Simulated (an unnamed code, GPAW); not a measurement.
# Cost against accuracy in the optics of Al2SeS (model structure), part 2 of 2

Settings are changed, step by step, from a base run on Al2SeS (model structure). The structure is a model built here, which may or may not match a known phase. The cell is first relaxed with the unnamed code.

GPAW 26.7.0; DFT, revPBE, plane-wave PAW (GPAW data sets), scalar-relativistic, RPA, optical limit.

So far. Step 7 (Fewer bands): The static polarisability goes from 3.18 to 3.15 Å. Step 8 (Tetrahedron sum): The static polarisability goes from 3.18 to 3.24 Å and the strongest peak goes from 6.17 to 6.13 eV.

**9. Local-field cutoff, 130 eV**

The size of the dielectric matrix is changed.

Input file df.py:

```python
from gpaw.response.df import DielectricFunction

df = DielectricFunction('full.gpw', frequencies={'type': 'nonlinear', 'domega0': 0.03, 'omega2': 8},
                        ecut=130,
                        eta=0.1,
                        nbands=53,
                        truncation='2D',
                        txt='df.txt')
for direction in ['z']:
    df.get_polarizability(xc='RPA', direction=direction, filename=f'df_{direction}.csv')
```

Run with:

```
> OMP_NUM_THREADS=1 python df.py
```

Numbers of over 12 decimals in the logs are rounded to 6 here.

Log:

```text
Using integrator: PointIntegrator
NonLinearFrequencyDescriptor(from 0.000 to 33.197 eV, 408 points)
Nonperiodic BCs:  [False False  True]
Using integrator: PointIntegrator
NonLinearFrequencyDescriptor(from 0.000 to 33.197 eV, 408 points)
Nonperiodic BCs:  [False False  True]

Calculating chi0 body with:
    Ground state adapter containing:
    Number of spins: 1
    Number of kpoints: 576
    Number of irreducible kpoints: 61
    Number of completely occupied states: 9
    Number of partially occupied states: 9

    Linear response parametrization:
    q_c: [0.0, 0.0, 0.0]
[...]
Calculating chi0 optical extensions with:
    Ground state adapter containing:
    Number of spins: 1
    Number of kpoints: 576
    Number of irreducible kpoints: 61
    Number of completely occupied states: 9
    Number of partially occupied states: 9

    Linear response parametrization:
    Number of frequency points: 408
    Planewave cutoff: 130.0
    Number of bands: 53
    Number of planewaves: 825
    Broadening (eta): 0.1
Integrating chi0 head and wings.

Symmetries of q_c:
    Direct symmetries (Uq -> q): 6
    Indirect symmetries (TUq -> q): 6
In total 12 allowed symmetries.

61 groups of equivalent kpoints. 89.409722% reduction.

Integral kind: spectral function wings
```

The runs together. Table of Im polarisability per area by photon energy; read off at these points:

```csv
photon energy (eV),base run (Å),"local-field cutoff, 130 eV (Å)"
0.00,0,0
0.50,3.0e-4,3.0e-4
1.00,6.1e-4,6.1e-4
1.50,9.6e-4,9.6e-4
2.00,0.00139,0.00138
2.50,0.00203,0.00202
3.00,0.00445,0.00443
3.50,0.0114,0.0113
4.00,0.0209,0.0207
4.50,0.0334,0.0332
5.00,0.0240,0.0239
5.50,0.0385,0.0385
6.00,0.120,0.120
6.50,0.0906,0.0903
7.00,0.0787,0.0780
7.50,0.0941,0.0942
8.00,0.124,0.125
8.50,0.136,0.136
9.00,0.230,0.230
9.50,0.292,0.292
9.82,0.411,0.412
10.00,0.345,0.345
10.50,0.293,0.292
11.00,0.352,0.351
11.50,0.382,0.382
12.00,0.494,0.494
12.50,0.607,0.608
13.00,0.754,0.754
13.17,0.837,0.837
13.50,0.723,0.723
14.00,0.680,0.681
14.50,0.779,0.778
15.00,0.880,0.879
15.50,0.878,0.877
16.00,1.08,1.08
16.50,0.989,0.987
17.00,1.09,1.09
17.50,0.982,0.982
```

**10. Coarser mesh, 12×12×1**

A change of the response mesh tests the sum over the zone.

This step: DFT, revPBE, plane-wave PAW (GPAW data sets), scalar-relativistic, bands at fixed density (GPAW 26.7.0).

Input file nscf.py:

```python
from ase.dft.bandgap import bandgap
from gpaw import GPAW, FermiDirac

calc = GPAW('gs.gpw').fixed_density(kpts={'size': (12, 12, 1), 'gamma': True}, nbands=59, convergence={'bands': 53},
                                    occupations=FermiDirac(0.001), txt='nscf.txt')
print('gap (eV)', bandgap(calc, output=None)[0])
print('direct gap (eV)', bandgap(calc, direct=True, output=None)[0])
print('top band over the Fermi level (eV)', min(calc.get_eigenvalues(kpt=k)[52] for k in range(len(calc.get_ibz_k_points()))) - calc.get_fermi_level())
calc.write('full.gpw', mode='all')
```

Run with:

```
> OMP_NUM_THREADS=1 python nscf.py
```

Log:

```text
Diagonalizing LCAO Hamiltonian
Converting LCAO to pw mode
convergence criteria:
- Maximum integral of absolute [eigenst]ate change: 4e-08 eV^2 / valence electron
maximum number of iterations: 150

SCF iterations
|iter     |      energy | eigst |  dens |
|iter:   1||             | +3.70 |       |
|iter:   2||             | +2.34 |       |
|iter:   3||             | +1.32 |       |
[...]
|iter:  13||             | -6.64 |       |
|iter:  14||             | -7.07 |       |
|iter:  15||             | -7.48c|       |
SCF steps: 15
  __  _  _
 | _ |_)|_||  |
 |__||  | ||/\| - 26.7.0

Versions:
  Python: 3.12.14
  ASE:    3.29.0
  Numpy:  2.5.5
  Scipy:  1.18.1
  Libxc:  7.0.0

Input parameters:
  mode=PW(ecut=450.000000),
  convergence={'bands': 53},
  gpts=array([ 20,  20, 105]),
  kpts=MonkhorstPack(size=(12, 12, 1), gamma=True),
  maxiter=150,
  nbands=59,
  occupations=Occupations(name='fermi-dirac', width=0.001, fixmagmom=False),
  parallel={},
  xc=XC(name='revPBE')

--- standard output ---
gap (eV) 2.062559
direct gap (eV) 2.727521
top band over the Fermi level (eV) 17.613506
```

Read-outs, printed or worked out from the files:

| Quantity | Value |
| --- | --- |
| gap on the k-mesh | 2.063 eV |
| direct gap on the mesh | 2.728 eV |

**11. Dielectric function on the coarser mesh, 12×12×1**

This step: DFT, revPBE, plane-wave PAW (GPAW data sets), scalar-relativistic, RPA, optical limit (GPAW 26.7.0).

Input file df.py:

```python
from gpaw.response.df import DielectricFunction

df = DielectricFunction('full.gpw', frequencies={'type': 'nonlinear', 'domega0': 0.03, 'omega2': 8},
                        ecut=80,
                        eta=0.1,
                        nbands=53,
                        truncation='2D',
                        txt='df.txt')
for direction in ['x']:
    df.get_polarizability(xc='RPA', direction=direction, filename=f'df_{direction}.csv')
```

Run with:

```
> OMP_NUM_THREADS=1 python df.py
```

Log:

```text
Using integrator: PointIntegrator
NonLinearFrequencyDescriptor(from 0.000 to 33.197 eV, 408 points)
Nonperiodic BCs:  [False False  True]
Using integrator: PointIntegrator
NonLinearFrequencyDescriptor(from 0.000 to 33.197 eV, 408 points)
Nonperiodic BCs:  [False False  True]

Calculating chi0 body with:
    Ground state adapter containing:
    Number of spins: 1
    Number of kpoints: 144
    Number of irreducible kpoints: 19
    Number of completely occupied states: 9
    Number of partially occupied states: 9

    Linear response parametrization:
    q_c: [0.0, 0.0, 0.0]
[...]
Calculating chi0 optical extensions with:
    Ground state adapter containing:
    Number of spins: 1
    Number of kpoints: 144
    Number of irreducible kpoints: 19
    Number of completely occupied states: 9
    Number of partially occupied states: 9

    Linear response parametrization:
    Number of frequency points: 408
    Planewave cutoff: 80.0
    Number of bands: 53
    Number of planewaves: 409
    Broadening (eta): 0.1
Integrating chi0 head and wings.

Symmetries of q_c:
    Direct symmetries (Uq -> q): 6
    Indirect symmetries (TUq -> q): 6
In total 12 allowed symmetries.

19 groups of equivalent kpoints. 86.805556% reduction.

Integral kind: spectral function wings
```

Numbers from this step:

```
static polarisability along x : 3.184 Å
```

The sum runs over mesh points 0.16 Å⁻¹ apart with no interpolation, so peaks are partly noise of the mesh and static values carry its error.

The absorbance of the free sheet has structure finer than the step of the table below, so its rows give means over 0.5 eV, whole bins alone (the curve runs from 0 to 17.6 eV). Peaks (eV: height): base run 3.22: 8.43, 5.12: 20.3, 6.18: 21.2; dielectric function on the coarser mesh, 12×12×1 3.22: 9.22, 5.61: 20.8, 5.97: 20.2, 8.21: 13.5, 10.52: 9.72.

The runs together. Absorbance of the free sheet against photon energy; means over each step:

```csv
photon energy (eV),base run (%),"dielectric function on the coarser mesh, 12×12×1 (%)"
0.5,0.00471,0.00472
1.0,0.0197,0.0198
1.5,0.0539,0.0541
2.0,0.142,0.142
2.5,0.706,0.714
3.0,4.94,5.05
3.5,4.70,4.64
4.0,4.10,4.02
4.5,7.94,8.01
5.0,17.9,16.9
5.5,16.8,18.2
6.0,19.5,18.8
6.5,17.2,17.9
7.0,14.5,14.6
7.5,13.8,12.4
8.0,11.3,11.9
8.5,9.88,10.3
9.0,8.72,8.73
9.5,7.16,6.83
10.0,7.74,7.33
10.5,7.59,8.40
11.0,5.78,5.32
11.5,5.03,5.12
12.0,4.58,4.47
12.5,4.15,4.25
13.0,3.58,3.79
13.5,3.79,3.45
14.0,3.64,3.65
14.5,3.34,3.48
15.0,2.92,2.95
15.5,2.64,2.59
16.0,2.51,2.51
16.5,2.47,2.46
17.0,2.47,2.45
```

The static polarisability stays at 3.18 Å.

**12. The ladder**

Missteps, static runs and runs along another axis are left out of this table.

Results by setting:

```csv
no.,run,static polarisability along x (Å)
1,"dielectric function, RPA",3.182
2,scissors of 1 eV,2.711
3,fewer bands,3.145
4,tetrahedron sum,3.244
5,"dielectric function on the coarser mesh, 12×12×1 (k not converged)",3.184
```

**13. Outcome**

```yaml
static_polarisability_along_x: 3.18 Å
strongest_absorbance_peak: 6.17 eV
peak_absorbance: 21.2 %
```

The static polarisability moves most in “scissors of 1 eV” (-15 %), “tetrahedron sum” (+2 %) and “fewer bands” (-1 %). It changes by under 1 % in “dielectric function on the coarser mesh, 12×12×1”. In the base run the highest peak of the absorbance is 21.2 % of normally incident light, at 6.17 eV (E ∥ x, up to 18 eV). Across the runs of step 12 the static polarisability along x runs from 2.71 Å (scissors of 1 eV) to 3.24 Å (tetrahedron sum). Excitons and phonon-assisted transitions are missing; revPBE gaps are as a rule too small, which pulls the onset down and the polarisability up. The sum runs over mesh points, so small or evenly spaced maxima can still be ripples of the mesh. The curves end at 18 eV, about where the summed bands run out. GPAW gives the polarisability directly, with the Coulomb interaction cut off across the sheet.

[Machine, clock and banner lines and Python warnings are left out of the logs.]

[Logs are printed without paths, hosts, clocks, repeated set-up lines and the standing remarks that a program may print on its own settings, such as how far it seeks lower states.]

[Hosts, paths, dates, database ids (printed as entryN), source tags and the programs' standing remarks are cut or masked in the printed files.]
